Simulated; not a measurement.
# MgO (Fm-3m): V_Mg-F_O, q = −1, part 2 of 2

One charge state (−1) of a complex in MgO (Fm-3m), run in a cell of 54 host atoms with 1 site emptied and F put on another atom's site.

Plane-wave PAW DFT, r2SCAN; relaxation and single points of a defect supercell at fixed charge in a uniform background.

So far: Set-up; Relaxation, r2SCAN.

## 3. Single point

Level of this step: plane-wave PAW DFT, r2SCAN; single point of a charged defect supercell on the structure relaxed with r2SCAN; PAW set soft_1.

The relaxed structure is kept and the sampling changed to a 2×2×2 shifted mesh. This run also reports how far each state near the gap is spread, and the spin density at the nuclei.

The sampling is now a 2×2×2 shifted mesh.

qm1_M2.point/input.yaml

```yaml
crystal:
  checkpoint: "../qm1_M2.relax.run"
  host: checkpoint
total_charge: -1
basis:
  ecutwfc: 500
  xc_grid: 2
hamiltonian:
  xc: r2scan
  pseudopotentials: { kind: paw, paw: { folder: soft_1 } }
kpoints:
  mp_grid: { grid: [2, 2, 2], shift: [0.5, 0.5, 0.5] }
magnetization:
  spin_polarized: true
  initial_magnetization: 2
  spin_locking: { lock_magnetization: hard }
scf:
  occupations: { method: fermi_dirac, width: 0.01 }
  max_iter: 100
output:
  forces: true
  eigenvalues: true
  charged_corrections:
    epsilon: 3.24
    static_epsilon: 10.37
    defect_position: [0.583333, 0.583333, 0.416667]
  eigenstates: { localisation: true }
  populations: true
  efg: {}
  band_densities: [{ bands: [v1, v1] }, { bands: [c1, c1] }]
  write_density: true
  write_potential: true
  volumetric_format: npy
checkpoint:
  read: "../qm1_M2.relax.run"
  write: "../qm1_M2.point.run"
  compress: false
  write_wavefunctions: false
  write_every: 100000
```

The run is started by

```bash
> dft run input.yaml --threads 8 --pin off --max-ram 15073MiB --backend cpu --events-out ev --progress --plain --runs-dir out
```

Numbers of over 12 decimals in the logs are rounded to 6 here.

The program printed:

```text
[...]
crystal.checkpoint: the structure is that of <dir>, a `relax` run, at its step 8: its result, under r2scan at a charge of -1 e; 53 atoms read, 0 with a starting moment; crystal.structure_sha256 for this input is
[...]
Crystal: 53 atoms, lattice volume = 502.776 Å³
Basis set: ecut = 500 eV, 12675 PW (Γ), exchange–correlation on 144×144×144 points (8 copies of the dense FFT grid, shifted against one another)
Bands: 266, of which v1, the nominal top of the filled ones, is band 212 counted from 1 (211 counted from 0)
Symmetry: 1 space group operations
[...]
k-points: 4 of 8 (time reversal used)
[...]
Stability of the state it starts from, as read at its close in the collinear treatment: not read, because the mixer in use, unlike msr1, does not test its closes by its own steps (another_mixer); its run was given moments
Starting moments: Σ|m| = 2 μB on 53 of 53 sites; this step starts from the density that it was given
[...]
SCF iter  25: F=-65749.425394 eV  HF=-65749.425394 eV  |F-HF|=6.17e-9  |Δ(HF+E_count)|=   6.33e-9  Δρ=6.90e-7 (↑4.19e-7 ↓6.90e-7)  dr2=7.24e-9  dr2_τ=6.25e-11  dr2_m=2.75e-10  M=2.000 μB ∫|m|=2.010 μB  ethr=5.12e-12  ⟨swp⟩=7.2  Hψ=9559  notcnv=0
SCF 1 converged in 25 iterations: F = -65749.425394 eV  dr2 = 7.24e-9
[...]
this state was not tested for a lower state beside it, because the mixer in use, unlike msr1, does not test its closes by its own steps (another_mixer; see scf.mixing.algorithm and scf.lower_state_search)
SCF converged after 25 iterations
Magnetization: 2.0000 μB (213.0000 up, 211.0000 down)
Absolute magnetization: 2.0106 μB (∫|ρ↑−ρ↓|, with the PAW one-centre terms)
[...]
Per-site moments (μB) at R_I (Å): [(0.00354686, 0.832034), (0.048910, 0.865726), (0.00497931, 0.865856), [... 50 left out ...]
Free energy (F): -65749.425394 eV
[...]
Internal energy: -65749.420673 eV  (E = F + TS)
E sigma→0 (E₀):  -65749.423034 eV
Entropy (-TS):   -0.004721 eV (-0.089 meV/atom)
Fermi energy:    10.802800 (↑ 14.532664, ↓ 7.405053) eV
[...]
--- Forces (eV/Å), atoms counted from 1 ---
  atom   1  Mg     0.05656503    -0.09782713     0.00631796
  atom   2  O     -0.03784642     0.00487811    -0.01953135
  [... 18 atoms left out ...]
  atom  21  Mg     0.03393146    -0.03607602     0.02088996
  [... 6 atoms left out ...]
  atom  28  F     -0.00044283    -0.00491303     0.03809823
  [... 3 atoms left out ...]
  atom  32  O      0.03495736     0.03570234    -0.00781853
  atom  33  Mg    -0.01903142     0.07535231    -0.05458786
  atom  34  O     -0.11779659    -0.04581551    -0.00362007
  atom  35  Mg    -0.06618665     0.03182038    -0.07192845
  [... 8 atoms left out ...]
  atom  44  O      0.06479084    -0.04343992     0.09345080
  atom  45  Mg     0.01191600    -0.00730626    -0.04473564
  atom  46  O      0.01302146    -0.02168549     0.03178381
  atom  47  Mg     0.00714127     0.01513094     0.00725776
  [... 6 atoms left out ...]
  max |Σ_I F_I| component: 4.48e-3 eV/Å
--- PAW observables at the nuclei: V_zz in 10²¹ V/m², potentials from the cell's mean, atoms counted from 1 ---
  [... 40 lines on atoms farther from the defect left out ...]
  atom  21  Mg V_zz =    -0.325647   η = 0.4717   by run symmetry: allowed
            electrostatic potential = -1105.284717 V   contact ρ = 7811.836527 e/Å³   contact ρ_s (e/Å³): all electrons +0.344511, valence +0.336703
  [... 12 lines on atoms farther from the defect left out ...]
  atom  28  F  V_zz =    -3.044226   η = 0.0254   by run symmetry: allowed
[...]
atom  32  O  V_zz =    +0.998418   η = 0.6972   by run symmetry: allowed
[...]
atom  33  Mg V_zz =    +1.301158   η = 0.3880   by run symmetry: allowed
[...]
atom  34  O  V_zz =    -0.746069   η = 0.8766   by run symmetry: allowed
[...]
atom  35  Mg V_zz =    +1.344022   η = 0.2972   by run symmetry: allowed
[...]
atom  44  O  V_zz =    +1.091625   η = 0.7734   by run symmetry: allowed
[...]
atom  45  Mg V_zz =    +1.346875   η = 0.3531   by run symmetry: allowed
[...]
atom  46  O  V_zz =    +2.815112   η = 0.2313   by run symmetry: allowed
[...]
atom  47  Mg V_zz =    +1.340735   η = 0.1928   by run symmetry: allowed
[...]
--- Charged-cell corrections in eV (Makov–Payne, q = -1.000 e, ε = 3.240 of the electrons, 10.370 with the ions) ---
[...]
E_corr1          = +0.807157  (monopole, q²α_M/2εL)
  F Makov-Payne    = n/a  (the rows are of the electrons' constant alone; dft place-levels tells what screens the charge)
[...]
--- Band table (eV; the first three rows and the last of 8) ---
[...]
[... further k-points left out ...]
--- Löwdin populations: 53 sites ---
  site symbol       q [e]    m [muB]
     0     Mg      8.4462     0.0083
     1      O      7.4105     0.0550
  [... 18 atoms left out ...]
    20     Mg      8.4525     0.0175
  [... 6 atoms left out ...]
    27      F      7.7732     0.0099
  [... 3 atoms left out ...]
    31      O      7.3828     0.1180
    32     Mg      8.4630     0.0399
    33      O      7.3816     0.1210
    34     Mg      8.4645     0.0413
  [... 8 atoms left out ...]
    43      O      7.3763     0.1275
    44     Mg      8.4618     0.0386
    45      O      7.3401     0.1835
    46     Mg      8.4632     0.0403
  [... 6 atoms left out ...]
  spilling = 0.008496 (of n_electrons = 424.000000)
--- Band densities, each state counted as filled ---
  window                                       electrons  max residual (eV)  cut levels
  bands: [v1, v1]                    1.000000 + 1.000000             7.4e-7           0
  bands: [c1, c1]                    1.000000 + 1.000000             2.4e-4           0
```

Run time: 2.7 min. Hardware: 8 threads of Arm Neoverse V1, shared host; peak memory 6.1 GiB.

Under r2SCAN at a 2×2×2 shifted mesh the largest force component on this structure is 0.13 eV/Å, so it isn't at rest in these settings.

States next to the filling edge at the first k-point, on the run's own zero (eigenstates.tsv). The participation number counts the atoms that a state is spread over, of 53; bands count from 0.

| spin | band | energy (eV) | occupation | participation | largest share on | share |
| --- | --- | --- | --- | --- | --- | --- |
| down | 204 | 6.912 | 1.00 | 16.2 | O48 | 0.11 |
| down | 205 | 6.927 | 1.00 | 22.6 | O30 | 0.09 |
| down | 206 | 6.971 | 1.00 | 20.1 | O48 | 0.09 |
| down | 207 | 7.007 | 1.00 | 21.8 | O34 | 0.08 |
| down | 208 | 7.145 | 1.00 | 13.4 | O50 | 0.18 |
| down | 209 | 7.381 | 0.92 | 11.6 | O32 | 0.15 |
| down | 210 | 7.421 | 0.17 | 12.3 | O34 | 0.18 |
| down | 211 | 7.458 | 0.01 | 8.5 | O46 | 0.22 |
| down | 212 | 13.410 | 0.00 | 51.1 | F28 | 0.04 |
| down | 213 | 15.317 | 0.00 | 46.8 | F28 | 0.06 |
| down | 214 | 15.866 | 0.00 | 37.7 | F28 | 0.10 |
| up | 207 | 6.871 | 1.00 | 20.7 | O34 | 0.10 |
| up | 208 | 6.915 | 1.00 | 24.0 | O50 | 0.09 |
| up | 209 | 7.045 | 1.00 | 11.3 | O32 | 0.15 |
| up | 210 | 7.187 | 1.00 | 27.7 | O36 | 0.05 |
| up | 211 | 7.208 | 1.00 | 25.8 | O34 | 0.07 |
| up | 212 | 13.295 | 1.00 | 50.6 | F28 | 0.04 |
| up | 213 | 15.200 | 0.00 | 44.7 | F28 | 0.07 |
| up | 214 | 15.734 | 0.00 | 38.7 | F28 | 0.09 |
| up | 215 | 16.033 | 0.00 | 47.5 | O30 | 0.04 |
| up | 216 | 16.064 | 0.00 | 46.8 | O40 | 0.04 |
| up | 217 | 16.157 | 0.00 | 45.8 | O53 | 0.05 |

Valence electrons by atom (Löwdin), nearest atoms first, with the excess over far atoms of the same element, which can also hold differences between inequivalent host sites (the log counts sites from 0):

| atom | distance from the centre (Å) | electrons | excess |
| --- | --- | --- | --- |
| F28 | 1.15 | 7.773 | - |
| Mg33 | 2.39 | 8.463 | 0.006 |
| Mg47 | 2.39 | 8.463 | 0.006 |
| Mg35 | 2.39 | 8.464 | 0.007 |
| Mg45 | 2.39 | 8.462 | 0.005 |
| O46 | 2.45 | 7.340 | -0.082 |
| O32 | 2.45 | 7.383 | -0.040 |
| O44 | 2.46 | 7.376 | -0.046 |

The largest moments in the atoms' spheres: O50 0.17, O46 0.16, O44 0.11, O34 0.10, O32 0.10, O42 0.07 μB.

Isotropic hyperfine couplings from the contact spin densities (Fermi contact term with core polarisation, no dipolar part), the largest:

| atom | isotope | distance from the centre (Å) | contact spin density (e/Å³) | A (MHz) |
| --- | --- | --- | --- | --- |
| F28 | 19F | 1.15 | 1.94 | 603.8 |
| O30 | 17O | 3.14 | 1.13 | -50.6 |
| O26 | 17O | 3.14 | 1.08 | -48.5 |
| O10 | 17O | 3.76 | 1.08 | -48.4 |
| O22 | 17O | 3.76 | 1.06 | -47.4 |
| O16 | 17O | 3.14 | 1.05 | -47.2 |
| O12 | 17O | 3.76 | 1.04 | -46.5 |
| O40 | 17O | 3.14 | 1.02 | -45.8 |
| O24 | 17O | 3.76 | 1.01 | -45.3 |
| O46 | 17O | 2.45 | 0.919 | -41.3 |

Spin density in the ac plane at fractional y = 0.583, through the centre.

Ten even steps from '_' (-0.001 e/Å³) to '@' (0.058 e/Å³), each cell a mean:
```
__________________________________________________
__________________________________________________
__________________________________________________
__________________________________________________
______..______________..________________..________
________________________________________....______
__________________________________________________
__________________________________________________
______________..............______________________
____________..................____________________
____________......________....____________________
______________....__________________::++--________
______..________....________________::**@@==______
________________....________________..--**++..____
____________________..__________________..::..____
____________________......________________________
______________________......______________________
__________________________..______________________
____________________________________..::..________
____________________________________..====..______
______....____________....__________..--++::______
________..______________________________::..______
__________________________________________________
__________________________________________________
```
Columns run along a (8.9 Å), rows up along c (8.9 Å).

Electrostatic potential energy in the ac plane at fractional y = 0.583, through the centre. With pseudopotentials it is smooth inside the atoms' cores, unlike the true potential.

Ten even steps from '0' (-17 eV) to '9' (15 eV), each cell a mean:
```
5357888763367888753578887
8777888887778888877788888
8888888888878888888888888
8864688888746888888558888
7872378777733687788525877
4676577645775676457766774
0158887511578885103788872
0037888630368886200588875
5346888864467888632578887
7777888887778898876778888
8877888888778899988888888
8864688888757999999768888
7873378777755899999856877
4676577656777899999988864
0268887521578999999999862
0047888620368999999999874
4347888764467899999999987
7777888887778899999999988
8877888888878889999999988
8864688888745888899889888
7862378777743687678757876
3676577545776776346777763
0168887400478886102688861
0047888610168887300578874
```
Columns run along a (8.9 Å; values clipped at the 3rd and 97th percentile), rows up along c (8.9 Å).

Valence density in the ac plane at fractional y = 0.583, through the centre. It is the smooth field of the valence electrons, not physical close to the nuclei.

Ten even steps from '0' (0.0 e/Å³) to '9' (1.7 e/Å³), each cell a mean:
```
1110000002100000011000000
0111000001110000001100000
0233100001332000012321000
0257510001476200013673100
0159941001489510012696210
1125742111247521111366311
7312321133112321351122212
7710110024100110384001101
1210000001100000022100000
0111000000100000001110000
0233200001221000002321000
0258520001464100002563100
0159941001366200001365210
1125742100134200000134211
6211221122011100000011113
7610010024100000000000001
1210000001100000000000000
0111000001110000000000000
1233100001332100001110000
1268510001486310002442000
0259831001389520002464200
2125741111146521111355311
8312221155112211473123213
7510010148200100275101101
```
Columns run along a (8.9 Å), rows up along c (8.9 Å).

From the caveats of place-levels on the r2SCAN run of this state at a 2×2×2 shifted mesh, each cut to its opening words:

- charge −1 (2 μB): it parts from the run at its places by a charge that spreads by about 2.4 Å along one vector (1.3 Å or more is wide), by its potential at epsilon 3.24, taken [...]
- charge −1 (2 μB): its alignment with the host at atomic sites is doubtful: the cell is too small to show whether the defect's potential has decayed: take a larger one
- charge −1 (2 μB): the far atoms show a dipole or second moment of the defect's charge, for which the correction takes or leaves out 1.037 eV: further moments aren't read, and [...]
- charge −1 (2 μB): its moments are held at its close (magnetization.spin_locking), by a field of 3.398 eV a Bohr magneton, and its energy and levels are of the state that this [...]
- charge −1 (2 μB): flagged: stability check not made

## 4. What came out

```
charge                                                                 : −1
total moment                                                           : 2.00 μB, locked in the input
energy over the lowest state of this charge, uncorrected               : 6.54 eV
energy gained in the first finished relaxation of this state as set up : 1.79 eV, from the randomly displaced start
largest displacement from the ideal sites                              : 0.13 Å
atoms nearest to the centre                                            : F 1.15, Mg 2.39, Mg 2.39, Mg 2.39, Mg 2.39, O 2.45, O 2.45, O 2.46, O 2.46 Å
states at the filling edge                                             : filled in part
largest moment in an atom's sphere                                     : 0.17 μB on O50; 1 other comes within a tenth of that
```

What this shows: At charge −1 the cell relaxes by 1.79 eV from its start (a figure that depends in part on that start) in its first finished relaxation; after the last one (r2SCAN) atoms stand up to 0.13 Å from the ideal sites. place-levels (r2SCAN) holds charge −1 at 0 μB (lowest) and 2 μB (6.54 eV over the lowest), and puts (0/−1) at 0.38 eV and (−1/−2) at 5.72 eV (with band filling) above the valence top, with a gap of 5.68 eV. Another run of this charge, with another spin or start, lies 6.54 eV lower under r2SCAN at a 2×2×2 shifted mesh, so this is not the ground state. The energy fell by 1.790 eV from the randomly displaced start; against the sites as typed, O34 ends farthest off, by 0.13 Å, once the mean shift is taken out. Under r2SCAN at a 2×2×2 shifted mesh, some levels at the filling edge are filled in part, under a smearing of 0.01 eV. Under r2SCAN the spin or a carrier reads as spread out; as far as it is, those hyperfine couplings shrink as the cell grows and aren't those of a centre alone. What this leaves open: the images are only 8.9 Å apart; r2SCAN makes the gap too small and tends to spread out bound carriers; force components of up to 0.13 eV/Å remain in a run at the final settings.

[Logs are printed without paths, hosts, clocks, repeated set-up lines and the standing remarks that a program may print on its own settings, such as how far it seeks lower states.]

[Hosts, paths, dates, database ids (printed as entryN), source tags and the programs' standing remarks are cut or masked in the printed files.]

[A defect's name tells the site on which it was built; relaxed atoms can leave that site.]

[For some hosts the program warned that the k-mesh of the response run may be too coarse for force constants and the static dielectric constant; such warnings are not shown here.]
